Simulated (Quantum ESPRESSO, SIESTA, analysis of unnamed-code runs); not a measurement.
# How large a cell does V_Ca in CaO (Fm-3m) need? (SIESTA)

Question: how do the transition levels of V_Ca in CaO (Fm-3m) move as the supercell grows, and does the point-charge correction take the size dependence out? The smallest model is a cell of 32 host atoms with 1 Ca taken out.

Method: SIESTA numerical-orbital DFT, PBEsol, DZP basis, PseudoDojo 0.4.1 potentials converted to PSML; charged supercells of growing size in a uniform background, in SIESTA 5.4.2.

## Step 1: Set-up

The cell holds 31 atoms: 15 Ca and 16 O. Cell: a = 8.512 Å, b = 8.512 Å, c = 8.512 Å, α = 109.5°, β = 109.5°, γ = 109.5°. It derives from CaO (space group Fm-3m). Nearest the centre at fractional (0.250, 0.250, 0.500): O16 at 2.46 Å, O26 at 2.46 Å, O25 at 2.46 Å, O17 at 2.46 Å, O20 at 2.46 Å, O22 at 2.46 Å, Ca6 at 3.48 Å, Ca3 at 3.48 Å.

Structure file:

```xyz
31
Lattice="-4.9143 4.9147 4.9147 4.9147 -4.9143 4.9147 4.9147 4.9147 -4.9143" Properties=species:S:1:pos:R:3 pbc="T T T"
Ca    0.0000    0.0000    0.0000
Ca    4.9147    2.4574   -2.4571
Ca    4.9147    0.0002    0.0002
Ca    4.9147   -2.4571    2.4574
Ca    2.4574    4.9147   -2.4571
Ca    2.4574    0.0002    2.4574
Ca    2.4574   -2.4571    4.9147
Ca    0.0002    4.9147    0.0002
Ca    0.0002    2.4574    2.4574
Ca    0.0002    0.0002    4.9147
Ca    4.9148    2.4576    2.4576
Ca   -2.4571    4.9147    2.4574
Ca   -2.4571    2.4574    4.9147
Ca    2.4576    4.9148    2.4576
Ca    2.4576    2.4576    4.9148
O     2.4573    2.4573   -2.4572
O     2.4573    0.0001    0.0001
O     2.4573   -2.4572    2.4573
O     7.3720    0.0003    0.0003
O     0.0001    2.4573    0.0001
O     0.0001    0.0001    2.4573
O     4.9148    2.4575    0.0003
O     4.9148    0.0003    2.4575
O    -2.4572    2.4573    2.4573
O     2.4575    4.9148    0.0003
O     2.4575    2.4575    2.4575
O     2.4575    0.0003    4.9148
O     0.0003    7.3720    0.0003
O     0.0003    4.9148    2.4575
O     0.0003    2.4575    4.9148
O     0.0003    0.0003    7.3720
```

The host's dielectric constants go in as inputs: 3.84 for the electrons alone, 15.97 with the ions, from a response run on this crystal (DFPT, PBEsol, Quantum ESPRESSO) at that run's own cell.

The cell's shortest repeat is 8.5 Å.

## Step 2: The host's cell

The primitive cell is relaxed once at this level; all supercells repeat it.

host.fdf

```
SystemName                      CaO
SystemLabel                     host
NumberOfSpecies                 2
NumberOfAtoms                   2
%block ChemicalSpeciesLabel
  1   20 Ca
  2    8 O
%endblock ChemicalSpeciesLabel
LatticeConstant                 1.0 Ang
%block LatticeVectors
     0.000000000     2.403555700     2.403555700
     2.403555700     0.000000000     2.403555700
     2.403555700     2.403555700     0.000000000
%endblock LatticeVectors
AtomicCoordinatesFormat         Fractional
%block AtomicCoordinatesAndAtomicSpecies
     0.000000000     0.000000000     0.000000000  1
     0.500000000     0.500000000     0.500000000  2
%endblock AtomicCoordinatesAndAtomicSpecies
%block kgrid.MonkhorstPack
    8   0   0  0.00
    0   8   0  0.00
    0   0   8  0.00
%endblock kgrid.MonkhorstPack
XC.Functional                   GGA
XC.Authors                      PBEsol
PAO.BasisSize                   DZP
PAO.EnergyShift                 0.02 Ry
Mesh.Cutoff                     300 Ry
OccupationFunction              FD
ElectronicTemperature           0.01 eV
MaxSCFIterations                150
SCF.MustConverge                true
SCF.Mixer.Method                Pulay
SCF.Mixer.Weight                0.2
SCF.Mixer.History               10
SCF.DM.Tolerance                1.0e-4
SCF.H.Tolerance                 1.0e-3 eV
WriteForces                     true
Charge.Mulliken                 end
Diag.ParallelOverK              true
MD.TypeOfRun                    Broyden
MD.Steps                        90
MD.MaxForceTol                  0.01 eV/Ang
MD.MaxDispl                     0.15 Ang
WriteCoorStep                   true
AtomCoorFormatOut               Fractional
MD.VariableCell                 true
MD.MaxStressTol                 0.1 GPa
```

Command:

```console
$ OMP_NUM_THREADS=1 mpirun -n 4 siesta host.fdf > host.out
```

Log:

```text
Version         : 5.4.2

                           ***********************
                           *  WELCOME TO SIESTA  *
                           ***********************

[...]
reinit: Reading from file host.fdf

reinit: -----------------------------------------------------------------------
reinit: System Name: CaO
reinit: -----------------------------------------------------------------------
reinit: System Label: host
reinit: -----------------------------------------------------------------------

initatom: Reading input for the pseudopotentials and atomic orbitals ----------
Species number:   1 Atomic number:   20 Label: Ca
Species number:   2 Atomic number:    8 Label: O

[... pseudopotential checks and orbital generation ...]

prinput: Basis input

PAO.BasisType split

%block ChemicalSpeciesLabel
    1   20 Ca                      # Species index, atomic number, species label
    2    8 O                       # Species index, atomic number, species label
%endblock ChemicalSpeciesLabel

%block PAO.Basis                 # Define Basis set
# WARNING: This information might be incomplete!
Ca                    4                    # Species label, number of l-shells
 n=3   0   1                         # n, l, Nzeta
   2.985
   1.000
 n=4   0   2                         # n, l, Nzeta
   7.641      5.978
   1.000      1.000
 n=3   1   1                         # n, l, Nzeta
   3.360
   1.000
 n=4   1   1                         # n, l, Nzeta
   7.641
   1.000
O                     2                    # Species label, number of l-shells
 n=2   0   2                         # n, l, Nzeta
   3.260      2.224
[...]
n=2   1   2 P   1                   # n, l, Nzeta, Polarization, NzetaPol
[...]
%endblock PAO.Basis

prinput: ----------------------------------------------------------------------

coor:   Atomic-coordinates input format  =     Fractional

[...]
siesta: System type = bulk

initatomlists: Number of atoms, orbitals, and projectors:      2    22    31

[... echo of the settings ...]

siesta: k-grid: Number of k-points = 296
siesta: k-points from Monkhorst-Pack grid
siesta: k-cutoff (effective) =    13.597 Ang
siesta: k-point supercell and displacements
siesta: k-grid:     8     0     0      0.000
siesta: k-grid:     0     8     0      0.000
siesta: k-grid:     0     0     8      0.000

diag: Algorithm                                     = D&C
diag: Absolute tolerance                            =  0.100E-15
diag: Orthogonalization factor                      =  0.100E-05

superc: Internal auxiliary supercell:     7 x     7 x     7  =     343
superc: Number of atoms, orbitals, and projectors:    686   7546  10633

                     ====================================
                        Begin Broyden opt. move =      0
                     ====================================

[...]
Re-using DM from previous geometries...
Number of DMs in history: 1
 DM extrapolation coefficients:
1   1.00000
New DM after history re-use:
Note: For starting DM, Qtot, Tr[D*S] =         16.00000000         15.97085077

InitMesh: MESH = 30 x 30 x 30 = 27000
InitMesh: Mesh cutoff (required, used) =   300.000   308.898 Ry
[...]
iscf     Eharris(eV)        E_KS(eV)     FreeEng(eV)     dDmax    Ef(eV) dHmax(eV)
[...]
scf:    5    -1500.326974    -1500.326974    -1500.326974  0.000139 -6.061654  0.000288
   scf:    6    -1500.326974    -1500.326974    -1500.326974  0.000042 -6.060976  0.000474

SCF Convergence by DM+H criterion
max |DM_out - DM_in|         :     0.0000417062
max |H_out - H_in|      (eV) :     0.0004735063
SCF cycle converged after 6 iterations

Using DM_out to compute the final energy and forces

siesta: E_KS(eV) =            -1500.3270

siesta: Atomic forces (eV/Ang):
     1   -0.000000   -0.000000   -0.000000
     2    0.000000   -0.000000   -0.000000
   Tot    0.000000   -0.000000   -0.000000
   Max    0.000000
   Res    0.000000    sqrt( Sum f_i^2 / 3N )
   Max    0.000000    constrained

Stress tensor Voigt[x,y,z,yz,xz,xy] (kbar):       -0.46       -0.46       -0.46       -0.10       -0.10       -0.10
(Free)E + p*V (eV/cell)    -1500.3184
Target enthalpy (eV/cell)    -1500.3270

siesta: Stress tensor (static) (eV/Ang**3):
[...]
siesta: Pressure (static):          0.46484852  kBar

siesta: Stress tensor (total) (eV/Ang**3):
[...]
siesta: Pressure (total):          0.46484852  kBar

outcoor: Relaxed atomic coordinates (fractional):
   -0.00000000    0.00000000    0.00000000   1       1  Ca
    0.50000000    0.50000000    0.50000000   2       2  O

outcell: Unit cell vectors (Ang):
[...]
2.457422    0.000176    2.457422
        2.457422    2.457422    0.000176

outcell: Cell vector modules (Ang)   :    3.475319    3.475319    3.475319
outcell: Cell angles (23,13,12) (deg):     59.9953     59.9953     59.9953
outcell: Cell volume (Ang**3)        :     29.6772

[...]
siesta: Final energy (eV):
siesta:  Band Struct. =    -345.379172
siesta:       Kinetic =     661.249194
siesta:       Hartree =     289.892742
[...]
siesta:         Exch. =    -288.453548
siesta:         Corr. =     -22.797435
[...]
siesta:   Exch.-corr. =    -311.250983
siesta:  Ion-electron =   -1269.937107
siesta:       Ion-ion =    -870.280819
[...]
siesta:         Total =   -1500.326974
siesta:         Fermi =      -6.060976

siesta: Stress tensor (static) (eV/Ang**3):
siesta:    -0.000290   -0.000060   -0.000060
siesta:    -0.000060   -0.000290   -0.000060
siesta:    -0.000060   -0.000060   -0.000290

siesta: Constrained stress tensor (static) (eV/Ang**3):
siesta:    -0.000290   -0.000060   -0.000060
siesta:    -0.000060   -0.000290   -0.000060
siesta:    -0.000060   -0.000060   -0.000290

siesta: Cell volume =         29.677179 Ang**3

siesta: Pressure (static):
siesta:                Solid            Molecule  Units
siesta:           0.00000316          0.00000316  Ry/Bohr**3
siesta:           0.00029014          0.00029014  eV/Ang**3
siesta:           0.46484852          0.46485025  kBar

[...]
mulliken: Qtot =       16.000

Mulliken Atomic Populations:
Atom #   charge [q] valence [e]  Species
     1     0.535134    9.464866  Ca
     2    -0.535134    6.535134  O
 Total     0.000000

Job completed
```

The job ended after 5.5 s (4 MPI ranks of Arm Neoverse V1, shared host; peak memory 0.64 GiB).

Its volume ends at 29.68 Å³, and the gap on a dense mesh is 3.21 eV.

(Continued in part 2 of 4.)

[Logs are printed without paths, hosts, clocks, repeated set-up lines and the standing remarks that a program may print on its own settings, such as how far it seeks lower states.]

[Hosts, paths, dates, database ids (printed as entryN), source tags and the programs' standing remarks are cut or masked in the printed files.]

[Charge tables in the logs are Mulliken or Hirshfeld populations, whose sizes and signs can differ; where basis functions stand at a vacancy, SIESTA counts their charge against the missing atom's valence.]

[This study's Quantum ESPRESSO runs used version 7.5.]
